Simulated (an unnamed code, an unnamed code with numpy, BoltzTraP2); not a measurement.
# Band extrema and thermoelectric coefficients of Cs2O, part 2 of 2

Aim: where do the bands of Cs2O have their extrema, how heavy are electrons and holes, and what Seebeck coefficient follows?

unnamed code; DFT LDA, scalar-relativistic, plane waves, PAW.

So far. Step 6 (Bands over the whole zone): The path shows an indirect gap of 1.30 eV (valence top at L, conduction bottom at Γ). The least direct gap is 1.98 eV. Step 7 (Effective masses): The refined gap is 1.299 eV, 27 meV under the value on the ground-state mesh, which misses an extremum. Spin–orbit coupling is left out, and with these heavy atoms it can move the edges and change the masses.

### Step 8. Transport from the interpolated bands

The bands are interpolated by star functions and summed on a fine mesh. With rigid bands and one relaxation time τ, the Seebeck coefficient is free of τ and the conductivities scale with it.

This step: DFT LDA, scalar-relativistic, plane waves, PAW (unnamed code with numpy post-processing).

Numbers from this step:

* hole density-of-states mass at 300 K: 4.58 m_e, all valleys
* electron density-of-states mass at 300 K: 0.338 m_e, all valleys; rough where light
* gap used: 1.299 eV

Rigid bands, constant relaxation time; rows that the mesh does not resolve are left out; y agrees with x. Transport, by row, the first 40 of 48 rows:

```tsv
T (K)	doping (cm^-3, + holes)	mu - E_VBM (eV)	S x (uV/K)	S z (uV/K)	sigma/tau x (1/(Ω m s))	sigma/tau z (1/(Ω m s))	kappa_e/tau x (W/(m K s))	kappa_e/tau z (W/(m K s))	S² sigma/tau x (W/(m K² s))	S² sigma/tau z (W/(m K² s))	R_H, B along z (cm³/C)	Lorenz number (1e-8 V²/K²)	conductivity mass (m_e)	minority/majority carriers	mean S with tau ~ 1/DOS (uV/K)
300	-1.00e21	2.067	-11.7	-12.3	4.24e19	3.94e19	3.10e14	2.87e14	5.82e9	5.93e9	-0.00574	2.43	0.68	4.70e-36	8.4
300	-3.00e20	1.714	-24.3	-25.5	1.90e19	1.67e19	1.37e14	1.21e14	1.12e10	1.09e10	-0.0206	2.4	0.464	1.30e-29	-7.5
300	-1.00e20	1.513	-48.1	-49.3	7.52e18	6.42e18	5.25e13	4.50e13	1.74e10	1.56e10	-0.0624	2.33	0.394	9.30e-26	-25.8
300	-3.00e19	1.394	-98.3	-99.4	2.46e18	2.07e18	1.58e13	1.33e13	2.38e10	2.04e10	-0.208	2.14	0.363	3.10e-23	-66.3
300	-1.00e19	1.334	-168.6	-169.7	8.48e17	7.07e17	5.02e12	4.21e12	2.41e10	2.04e10	-0.624	1.98	0.352	9.40e-22	-127.8
300	-3.00e18	1.291	-261.9	-263.1	2.58e17	2.14e17	1.46e12	1.22e12	1.77e10	1.48e10	-2.08	1.89	0.348	1.70e-20	-215.6
300	-1.00e18	1.259	-353.3	-354.6	8.62e16	7.14e16	4.79e11	4.01e11	1.08e10	8.99e9	-6.25	1.86	0.347	1.70e-19	-305.1
300	-1.00e17	1.198	-550.2	-551.6	8.64e15	7.15e15	4.77e10	3.98e10	2.61e9	2.18e9	-62.5	1.84	0.346	1.80e-17	-501
300	1.00e17	0.2018	911.2	883	1.09e15	1.79e15	6.77e9	8.68e9	9.07e8	1.39e9	58.6	1.86	2.13	1.90e-17	811.2
300	1.00e18	0.1423	712.8	684.6	1.09e16	1.79e16	6.77e10	8.67e10	5.55e9	8.37e9	5.86	1.86	2.13	1.80e-19	612.8
300	3.00e18	0.1138	618.3	590.1	3.28e16	5.36e16	2.03e11	2.60e11	1.25e10	1.86e10	1.95	1.86	2.13	2.10e-20	518.2
300	1.00e19	0.0825	514.9	486.7	1.09e17	1.78e17	6.76e11	8.65e11	2.89e10	4.22e10	0.586	1.87	2.13	1.80e-21	414.9
300	3.00e19	0.0535	421.5	393.1	3.26e17	5.30e17	2.02e12	2.58e12	5.80e10	8.20e10	0.195	1.87	2.14	2.00e-22	321.4
300	1.00e20	0.0205	321.8	293.1	1.08e18	1.73e18	6.65e12	8.43e12	1.12e11	1.48e11	0.0585	1.87	2.18	1.70e-23	221.8
300	3.00e20	-0.0129	237.2	208	3.16e18	4.87e18	1.92e13	2.38e13	1.78e11	2.11e11	0.0195	1.85	2.27	1.50e-24	138
300	1.00e21	-0.0576	156.1	127	9.91e18	1.37e19	5.72e13	6.47e13	2.42e11	2.21e11	0.00585	1.78	2.52	8.10e-26	65.5
600	-1.00e21	2.056	-25.4	-25.7	4.19e19	3.88e19	6.20e14	5.64e14	2.70e10	2.57e10	-0.00581	2.45	0.69	5.60e-18	15.4
600	-3.00e20	1.706	-48.4	-50.6	1.86e19	1.64e19	2.56e14	2.28e14	4.35e10	4.21e10	-0.0207	2.3	0.473	1.70e-14	-16.4
600	-1.00e20	1.502	-92.1	-94.3	7.31e18	6.27e18	9.35e13	8.10e13	6.20e10	5.57e10	-0.0626	2.14	0.405	2.60e-12	-54.4
600	-3.00e19	1.371	-166.7	-168.7	2.36e18	2.00e18	2.76e13	2.37e13	6.56e10	5.69e10	-0.209	1.96	0.377	1.10e-10	-122.2
600	-1.00e19	1.291	-250.8	-252.8	8.07e17	6.79e17	9.02e12	7.71e12	5.08e10	4.34e10	-0.626	1.87	0.369	1.50e-9	-202.5
600	-3.00e18	1.221	-350.6	-352.5	2.44e17	2.05e17	2.68e12	2.28e12	3.00e10	2.55e10	-2.09	1.84	0.366	2.00e-8	-300.4
600	-1.00e18	1.161	-444.1	-446	8.16e16	6.85e16	8.89e11	7.59e11	1.61e10	1.36e10	-6.26	1.82	0.365	1.90e-7	-393.3
600	-1.00e17	1.041	-641.9	-643.9	8.17e15	6.86e15	8.88e10	7.58e10	3.37e9	2.84e9	-62.6	1.82	0.364	1.90e-5	-590.9
600	1.00e17	0.479	1022	971.3	8.30e14	9.97e14	8.96e9	5.74e9	8.68e8	9.40e8	60.8	1.48	3.18	1.90e-5	895.5
600	1.00e18	0.36	824.3	773.2	8.30e15	9.97e15	8.33e10	5.23e10	5.64e9	5.96e9	6.09	1.37	3.18	1.90e-7	724.8
600	3.00e18	0.3031	729.7	678.5	2.49e16	2.99e16	2.50e11	1.57e11	1.33e10	1.38e10	2.03	1.37	3.18	2.10e-8	630.4
600	1.00e19	0.2408	626	574.8	8.30e16	9.95e16	8.32e11	5.22e11	3.25e10	3.29e10	0.609	1.37	3.19	1.90e-9	526.8
600	3.00e19	0.1838	531.5	480.3	2.48e17	2.98e17	2.49e12	1.56e12	7.02e10	6.86e10	0.203	1.37	3.19	2.10e-10	432.4
600	1.00e20	0.1207	428.6	377.1	8.24e17	9.80e17	8.28e12	5.14e12	1.51e11	1.39e11	0.0609	1.38	3.22	1.90e-11	329.9
600	3.00e20	0.0617	336	283.8	2.44e18	2.84e18	2.46e13	1.49e13	2.76e11	2.29e11	0.0203	1.38	3.28	2.00e-12	238.6
600	1.00e21	-0.0077	238.7	183.8	7.79e18	8.49e18	7.94e13	4.50e13	4.44e11	2.87e11	0.00604	1.41	3.51	1.50e-13	145.7
900	-1.00e21	2.037	-42.1	-41.6	4.10e19	3.77e19	9.33e14	8.27e14	7.29e10	6.51e10	-0.00595	2.5	0.706	9.40e-12	18.9
900	-3.00e20	1.691	-72.1	-75	1.80e19	1.60e19	3.55e14	3.16e14	9.37e10	8.99e10	-0.0209	2.19	0.487	2.70e-9	-27.2
900	-1.00e20	1.48	-129.1	-132	7.01e18	6.06e18	1.26e14	1.11e14	1.17e11	1.06e11	-0.063	2.01	0.421	1.20e-7	-81.5
900	-3.00e19	1.331	-214.3	-217.1	2.24e18	1.92e18	3.76e13	3.28e13	1.03e11	9.03e10	-0.21	1.87	0.396	2.80e-6	-163.1
900	-1.00e19	1.228	-302.8	-305.6	7.64e17	6.49e17	1.24e13	1.08e13	7.00e10	6.06e10	-0.63	1.82	0.389	3.20e-5	-249.9
900	-3.00e18	1.129	-404.2	-407	2.31e17	1.96e17	3.74e12	3.25e12	3.77e10	3.25e10	-2.1	1.81	0.386	3.80e-4	-350.6
900	-1.00e18	1.042	-497.5	-500.2	7.74e16	6.56e16	1.32e12	1.14e12	1.91e10	1.64e10	-6.27	1.9	0.385	0.0035	-444.1
900	-1.00e17	0.8812	-640.2	-641.6	1.00e16	8.54e15	7.42e11	6.33e11	4.12e9	3.51e9	-47.4	8.22	-	0.22	-620.8
```

Mean of the diagonal. Table of Seebeck coefficient by p-type doping:

```tsv
p-type doping (cm^-3)	300 K (μV/K)	600 K (μV/K)	900 K (μV/K)
1.0e17	902	1005	-267
1.0e18	703	807	790
3.0e18	609	713	757
1.0e19	506	609	660
3.0e19	412	514	566
1.0e20	312	411	463
3.0e20	227	319	369
1.0e21	146	220	268
```

The density of states has structure finer than the step of the table below, so its rows give means over 0.2 eV, whole bins alone (the curve runs from -1.5 to 2.78 eV). Peaks (eV: height): -0.66: 9.86, -0.42: 13.6, -0.20: 11.0.

Table of density of states by energy, zero at the valence-band maximum; means over each step:

```tsv
energy (eV)	density of states (states/eV/cell)
-1.2	6.5e-4
-1.0	0.597
-0.8	2.81
-0.6	8.14
-0.4	10.5
-0.2	7.16
0.0	0.823
0.2	0
0.4	0
0.6	0
0.8	0
1.0	0
1.2	2.5e-4
1.4	0.0391
1.6	0.0863
1.8	0.141
2.0	0.225
2.2	0.424
2.4	1.25
2.6	2.18
```

The hot, lightly doped rows show conduction by both carriers. Its onset is set by the gap, which a semilocal level does not get right.

Settings: bands on 18×18×18 points, 3245 star functions (5 a point), sums on 120×120×120; no shift of the gap.

The thermal density-of-states mass of electrons, 0.34 mₑ, agrees with 0.33 mₑ from the curvature and the valley count.

### Step 9. The same bands in BoltzTraP2

A public code on the same bands checks the own sums.

This step: DFT LDA, scalar-relativistic, plane waves, PAW; rigid bands, constant relaxation time (BoltzTraP2 26.3.1).

Run with:

```
btp2 -vv -n 2 interpolate -m 5 -e -0.1 -E 0.1 boltztrap.boltztrap
btp2 -vv -n 2 integrate interpolation.bt2 300:1000:300
```

It took 5.2 s on 2 threads of Arm Neoverse V2, shared host; peak memory 0.7 GiB.

Resolved: 1.6 or more steps of the interpolation mesh to the thermal or Fermi wavevector, and some 400 points in the thermal shell; interpolated between the rows of .condtens and .halltens to the stated doping; y agrees with x. Transport, by row:

```tsv
T (K)	doping (cm^-3, + holes)	mu - E_VBM (eV)	S x (uV/K)	S z (uV/K)	sigma/tau x (1/(Ω m s))	sigma/tau z (1/(Ω m s))	kappa_e/tau x (W/(m K s))	kappa_e/tau z (W/(m K s))	R_H xyz, B along z (cm³/C)	resolved by the mesh
300	-1.00e21	2.067	-16	-12.7	4.22e19	3.97e19	3.11e14	2.86e14	-0.00574	yes
300	-3.00e20	1.714	-25.3	-23.8	1.87e19	1.67e19	1.40e14	1.22e14	-0.0209	yes
300	-1.00e20	1.513	-47	-48.7	7.56e18	6.34e18	5.31e13	4.51e13	-0.0621	yes
300	-3.00e19	1.395	-100.2	-97.2	2.46e18	2.14e18	1.57e13	1.34e13	-0.209	no
300	-1.00e19	1.335	-168.4	-172.8	8.32e17	7.16e17	5.13e12	4.22e12	-0.636	no
300	-1.00e18	1.259	-351.3	-355.2	8.48e16	7.14e16	4.85e11	4.14e11	-6.36	no
300	1.00e18	0.1427	711.5	684.5	1.09e16	1.78e16	6.80e10	8.71e10	5.88	yes
300	1.00e19	0.0829	513.9	486.7	1.09e17	1.77e17	6.82e11	8.69e11	0.588	yes
300	3.00e19	0.0539	420.5	393.3	3.26e17	5.27e17	2.04e12	2.59e12	0.196	yes
300	1.00e20	0.0208	321.1	293.5	1.08e18	1.72e18	6.70e12	8.41e12	0.0587	yes
300	3.00e20	-0.0128	237	208.5	3.16e18	4.85e18	1.93e13	2.36e13	0.0195	yes
300	1.00e21	-0.0576	156	126.5	9.90e18	1.37e19	5.73e13	6.43e13	0.00585	yes
600	-1.00e21	2.057	-25.4	-26.1	4.19e19	3.88e19	6.20e14	5.61e14	-0.00581	yes
600	-3.00e20	1.706	-48.5	-50.3	1.86e19	1.65e19	2.57e14	2.28e14	-0.0207	yes
600	-1.00e20	1.502	-91.7	-94.2	7.34e18	6.25e18	9.33e13	8.17e13	-0.0624	yes
600	-3.00e19	1.371	-168.1	-167.1	2.36e18	2.02e18	2.74e13	2.39e13	-0.209	yes
600	-1.00e19	1.292	-252.2	-251.9	8.02e17	6.89e17	9.01e12	7.71e12	-0.63	yes
600	-1.00e18	1.162	-445	-445.5	8.10e16	6.94e16	8.92e11	7.58e11	-6.31	yes
600	1.00e18	0.3601	824	773	8.30e15	9.96e15	8.30e10	5.21e10	6.09	yes
600	1.00e19	0.241	625.8	574.7	8.30e16	9.95e16	8.34e11	5.22e11	0.609	yes
600	3.00e19	0.1839	531.3	480.2	2.48e17	2.97e17	2.50e12	1.56e12	0.203	yes
600	1.00e20	0.1209	428.4	377	8.24e17	9.79e17	8.30e12	5.14e12	0.0609	yes
600	3.00e20	0.0619	335.9	283.7	2.44e18	2.84e18	2.46e13	1.49e13	0.0203	yes
600	1.00e21	-0.0076	238.6	183.6	7.78e18	8.49e18	7.95e13	4.51e13	0.00604	yes
900	-1.00e21	2.037	-42.2	-41.9	4.10e19	3.77e19	9.35e14	8.27e14	-0.00595	yes
900	-3.00e20	1.691	-72.1	-74.8	1.80e19	1.60e19	3.55e14	3.16e14	-0.0209	yes
900	-1.00e20	1.48	-129	-131.9	7.02e18	6.06e18	1.26e14	1.11e14	-0.0629	yes
900	-3.00e19	1.331	-215	-216.2	2.24e18	1.93e18	3.74e13	3.31e13	-0.21	yes
900	-1.00e19	1.229	-303.7	-304.6	7.62e17	6.54e17	1.24e13	1.09e13	-0.631	yes
900	-1.00e18	1.042	-498.4	-499.3	7.71e16	6.62e16	1.30e12	1.15e12	-6.29	yes
900	1.00e18	0.6032	809	751	7.10e15	6.46e15	9.12e11	7.03e11	2.73	yes
900	1.00e19	0.4248	681.8	617.5	6.81e16	6.20e16	9.84e11	4.98e11	0.579	yes
900	3.00e19	0.3395	587.9	523.5	2.04e17	1.86e17	2.72e12	1.31e12	0.194	yes
900	1.00e20	0.2455	484.5	419.9	6.78e17	6.13e17	8.98e12	4.28e12	0.0581	yes
900	3.00e20	0.1588	390.8	325.7	2.02e18	1.80e18	2.68e13	1.27e13	0.0193	yes
900	1.00e21	0.0601	289.9	223.1	6.56e18	5.56e18	8.77e13	4.12e13	0.00569	yes
```

Where its mesh resolves the carriers it lies within 4 µV/K of the own sums, in the mean over directions.

### Step 10. Summary of results

```yaml
gap: 1.299 eV, indirect
valence_band_maximum: L
conduction_band_minimum: Γ
electron_masses_m: 0.309, 0.309, 0.376
hole_masses_m: 0.884, 2.12, 2.56
hole_valleys: 3
seebeck_coefficient_at_300_k_n_type_1e19_cm_minus3_x_y_z: -169, -169, -170 µV/K
seebeck_coefficient_at_300_k_p_type_1e19_cm_minus3_x_y_z: 515, 515, 487 µV/K
```

**Reading.** Cs2O has an indirect gap of 1.30 eV at this level, from L to Γ, with conductivity masses of 0.33 mₑ (from the curvature) for electrons and 1.5 mₑ for holes. At 1e20 cm⁻³ and 300 K the power factor over τ is larger for holes, by a factor of 7.4; equal relaxation times are assumed, which favours heavy bands. At low doping and high temperature, carriers excited across this gap cut the Seebeck coefficient and raise the Lorenz number. BoltzTraP2 and the finer own interpolation differ by 0 µV/K in the median over 33 shared points, 3 at most. Between 1e17 and 1e18 cm⁻³ the Seebeck coefficient of holes falls by 198 µV/K, the (k/e) ln 10 = 198 µV/K a decade of a non-degenerate gas. Semilocal functionals usually give gaps that are too small, and light masses that are too light along with them. Spin–orbit coupling is left out, which can shift and split bands of the heavier elements. Heavy hole masses rest on level differences of a few meV, which the changing plane-wave count disturbs at this cutoff; they can be off by a quarter.

[Launcher and loader lines and one remark on files are left out of these logs.]

[Logs are printed without paths, hosts, clocks, repeated set-up lines and the standing remarks that a program may print on its own settings, such as how far it seeks lower states.]

[Hosts, paths, dates, database ids (printed as entryN), source tags and the programs' standing remarks are cut or masked in the printed files.]
